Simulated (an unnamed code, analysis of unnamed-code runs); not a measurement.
# A hop of Br in Na3BrO (Pm-3m), charge +1, part 2 of 2

Aim: the barrier of one jump in Na3BrO (Pm-3m) at charge +1: V_Br hop (4.5 Å). The model is a cell of 80 host atoms with 1 Br taken out; Br is the atom that moves.

unnamed code; plane-wave PAW DFT, PBEsol; nudged elastic band between two relaxed defect structures at fixed charge in a uniform background.

So far, barrier forward (eV): step 4 (nudged elastic band, charge +1) 1.66.

### Step 5. Single point at the top of the path, PBEsol

A single point at the top of the band gives the levels near the gap and the populations there.

This step: plane-wave PAW DFT, PBEsol; single point of a defect supercell on a structure of the PBEsol path.

Contents of qp1_c80k1s.top.probe/input.yaml:

```yaml
crystal:
  lattice:
    - [0.0, 9.08406599, 9.08406599]
    - [9.08406599, 0.0, 9.08406599]
    - [9.08406599, 9.08406599, 0.0]
  atoms:
    - { symbol: Na, position: [-0.0021604, 0.25022571, 0.25070242] }
    - { symbol: Na, position: [0.24902241, -0.00070649, -0.00026529] }
[... 9 atom lines left out ...]
    - { symbol: Na, position: [0.25173816, 0.0049655, 0.49167282] }
[... 7 atom lines left out ...]
    - { symbol: O, position: [0.37513469, 0.36344152, 0.88651296] }
[... 1 atom line left out ...]
    - { symbol: Na, position: [0.25193338, 0.49152177, 0.00490288] }
[... 7 atom lines left out ...]
    - { symbol: O, position: [0.37515904, 0.88581776, 0.36415379] }
[... 3 atom lines left out ...]
    - { symbol: Na, position: [0.23116864, 0.48076547, 0.76918269] }
[... 1 atom line left out ...]
    - { symbol: Na, position: [0.23193896, 0.7680291, 0.48187325] }
[... 1 atom line left out ...]
    - { symbol: Br, position: [0.37546016, 0.62423868, 0.6256638] }
    - { symbol: O, position: [0.11418348, 0.62471193, 0.6252294] }
[... 31 atom lines left out ...]
    - { symbol: Na, position: [0.50830022, 0.74813145, 0.74837221] }
[... 1 atom line left out ...]
    - { symbol: Na, position: [0.51891544, 0.76849531, 0.48132389] }
[... 1 atom line left out ...]
    - { symbol: Na, position: [0.51933166, 0.48053372, 0.76927571] }
[... 2 atom lines left out ...]
    - { symbol: O, position: [0.63628212, 0.6247642, 0.62520748] }
    - { symbol: O, position: [0.87926338, 0.87297581, 0.87329721] }
total_charge: 1
basis:
  ecutwfc: 420
  xc_grid: 2
hamiltonian:
  xc: pbesol
kpoints:
  mp_grid: { grid: [1, 1, 1], shift: [0.25, 0.25, 0.25] }
scf:
  occupations: { method: fixed }
  max_iter: 100
output:
  forces: true
  eigenvalues: true
  eigenstates: { localisation: true }
  populations: true
  write_density: true
  write_potential: true
  volumetric_format: npy
  elf: true
checkpoint:
  write: "../qp1_c80k1s.top.probe.run"
  compress: false
  write_wavefunctions: false
  write_every: 100000
```

On the command line:

```console
dft run input.yaml --threads 4 --pin off --max-ram 14131MiB --backend cpu --events-out ev --progress --plain --runs-dir out
```

The job ended after 67 s (4 threads of Arm Neoverse V1, shared host; peak memory 3.1 GiB; 4.2 min of CPU time).

Numbers from this step:

- free energy: -120931.9774 eV

From eigenstates.tsv, first k-point; energies on the run's zero. The participation number counts the atoms that a state is spread over, of 79; bands count from 0.

| spin | band | energy (eV) | occupation | participation | largest share on | share |
| --- | --- | --- | --- | --- | --- | --- |
| both | 310 | 3.345 | 2.00 | 9.8 | O78 | 0.21 |
| both | 311 | 3.346 | 2.00 | 9.7 | O20 | 0.17 |
| both | 312 | 3.399 | 2.00 | 11.4 | O20 | 0.17 |
| both | 313 | 3.424 | 2.00 | 7.2 | O39 | 0.20 |
| both | 314 | 3.704 | 2.00 | 3.5 | O78 | 0.38 |
| both | 315 | 3.723 | 2.00 | 3.5 | O20 | 0.38 |
| both | 316 | 5.389 | 0.00 | 67.4 | Br38 | 0.03 |
| both | 317 | 6.489 | 0.00 | 38.4 | Br38 | 0.06 |
| both | 318 | 6.870 | 0.00 | 42.5 | Br38 | 0.07 |
| both | 319 | 7.062 | 0.00 | 66.7 | Na31 | 0.03 |
| both | 320 | 7.271 | 0.00 | 56.1 | Na22 | 0.04 |

Under PBEsol at one point at (¼, ¼, ¼), the highest filled state is spread over 3 of 79 atoms, and the lowest empty one, 1.67 eV above it, is spread over 67 of 79 atoms.

Löwdin populations of the atoms near the centre, and their excess over far atoms of the same element, which can also hold differences between inequivalent host sites (the log counts sites from 0):

| atom | distance from the centre (Å) | electrons | excess |
| --- | --- | --- | --- |
| Br38 | 0.01 | 7.553 | 0.018 |
| Na36 | 2.60 | 8.342 | 0.008 |
| Na73 | 2.61 | 8.342 | 0.008 |
| Na34 | 2.62 | 8.343 | 0.009 |
| Na75 | 2.62 | 8.343 | 0.009 |
| O30 | 3.35 | 7.262 | -0.002 |
| O39 | 3.35 | 7.261 | -0.003 |
| O78 | 3.36 | 7.261 | -0.003 |

Electrostatic potential energy in the ac plane at fractional y = 0.625, through the centre, with atoms of O and Br within 0.45 Å of it. With pseudopotentials it is smooth inside the atoms' cores, unlike the true potential.

Ten even steps from '0' (-29 eV) to '9' (9 eV), each cell a mean:
```
999999999999999999999999999999999999
999999999999999999999999999999999999
999999999999999999999999999999999999
999999999999999999999999999999999999
999999999999999999999999999999999999
999999999999999999999999999999999999
999999999988789999999999999999999999
996469999971013799999547999999999999
994002899981000179999300399999999999
999400699996100048999830079999999999
999987999999853368999998899999999999
999999999999999899999999999999999999
999999999999999999999999999999999999
999999999999999999999999999999999999
999999999999999999999999999999999999
999999999999999999999999999999999999
999999999999999999999999999999999999
999999999999999999999999999999999999
999999999999999999999999999999999999
998568999999999999997348999999999999
997101699999999999997000699999999999
999610289999999999999620399999999999
999997799999999999999998899999999999
999999999999999999999999999999999999
```
Columns run along a (12.8 Å; values clipped at the 3rd and 97th percentile), rows up along c (12.8 Å). Atoms in or near the plane, at fractional coordinates: O at (0.13, 0.12), Br at (0.38, 0.63), O at (0.11, 0.63), O at (0.62, 0.13), O at (0.64, 0.63).

Valence density in the ac plane at fractional y = 0.625, through the centre, with atoms of O and Br within 0.45 Å of it. It is the smooth field of the valence electrons, not physical close to the nuclei.

Ten steps, logarithmic in the rise over the least value, from '0' (0.0 e/Å³) to '9' (6.3 e/Å³), each cell a mean:
```
210000010000012232210000010000012232
211000000000001222211000000000001222
111000000000000111111000011110000112
110000000000000000110000012221100000
000000000000000000000000012222210000
111100000112110000011110001222211000
233321001234443110123332111111111001
246764211346665421124676421000000001
247998521246545642124899742100000001
125798642124655654212589863100000000
012355532112455554211245543210011110
110112221000123332110012222110011221
210000110000000111000000011000011222
211000000000000000000000000000001222
211000011110000000000000011110000112
110000012221100000000000012221100001
000000012232210000000000012232210000
011100011223211000111110001223221000
123321101112211001123332101112211001
235665311001110001236775311001110001
136899631000000000136999631000000000
124699852100000000013689742100000000
011356643110011111011245542100011111
110112222100112222110112221100112222
```
Columns run along a (12.8 Å), rows up along c (12.8 Å). Atoms in or near the plane, at fractional coordinates: O at (0.13, 0.12), Br at (0.38, 0.63), O at (0.11, 0.63), O at (0.62, 0.13), O at (0.64, 0.63).

ELF in the ac plane at fractional y = 0.625, through the centre, with atoms of O and Br within 0.45 Å of it. It is the smooth field of the valence electrons, not physical close to the nuclei.

Ten even steps from '0' (0.01) to '9' (0.87), each cell a mean:
```
631001111000036787631000000000036787
753100000000024677753000000000014677
543100000000001345542100122221001245
111000000000000011100000146665310000
000000001222100000000000036787630000
111100003566652000011110002577641000
356652003799997410246664100135531001
589997412799779951158998730001210001
489758831499302894138966984100000001
148878972159831698314887897300000000
002688874115899999510478886200013320
100134432100378888620023443200025664
520000000000013454310000000000025777
752000000000000011000000000000013677
543100112221100000000000122221001245
111000246665420000000001246665310001
000000136787641000000000136787641000
011100013678751000122210013678752000
245653000246641000367764100246652000
378998520012221000379998620002221000
269867963000000000269857972000000000
036877985100000000026888985100000000
002588985100024431001578875100024421
200135554200036775200023332100036765
```
Columns run along a (12.8 Å), rows up along c (12.8 Å). Atoms in or near the plane, at fractional coordinates: O at (0.13, 0.12), Br at (0.38, 0.63), O at (0.11, 0.63), O at (0.62, 0.13), O at (0.64, 0.63).

The distance between the highest filled and the lowest empty level goes from 1.92 eV at the start to 1.67 eV at the top.

### Step 6. What came out

```
barrier forward                         : 1.66 eV (in doubt, see below)
barrier backward                        : 1.66 eV
end less start                          : 0.00 eV
hop length                              : 4.48 Å
band iterations, as the log counts them : 4
```

**Reading.** The top of the band lies 1.66 eV above the start and 1.66 eV above the end, which are alike in energy and neighbours. In at least one step between neighbouring images a covalent bond changes partner or an atom goes far. The images sample such a step coarsely, so the top may lie higher. At the top Br38 stands 2.61 Å from its nearest Na, 0.58 Å closer than at the start. The order of the top as a saddle was not checked for all atoms, so a bent path could be lower. No image-charge correction is applied; it largely cancels along a path if the charge stays localised alike. What this leaves open: one k-point off the zone centre stands for the whole zone.

[Logs are printed without paths, hosts, clocks, repeated set-up lines and the standing remarks that a program may print on its own settings, such as how far it seeks lower states.]

[Hosts, paths, dates, database ids (printed as entryN), source tags and the programs' standing remarks are cut or masked in the printed files.]
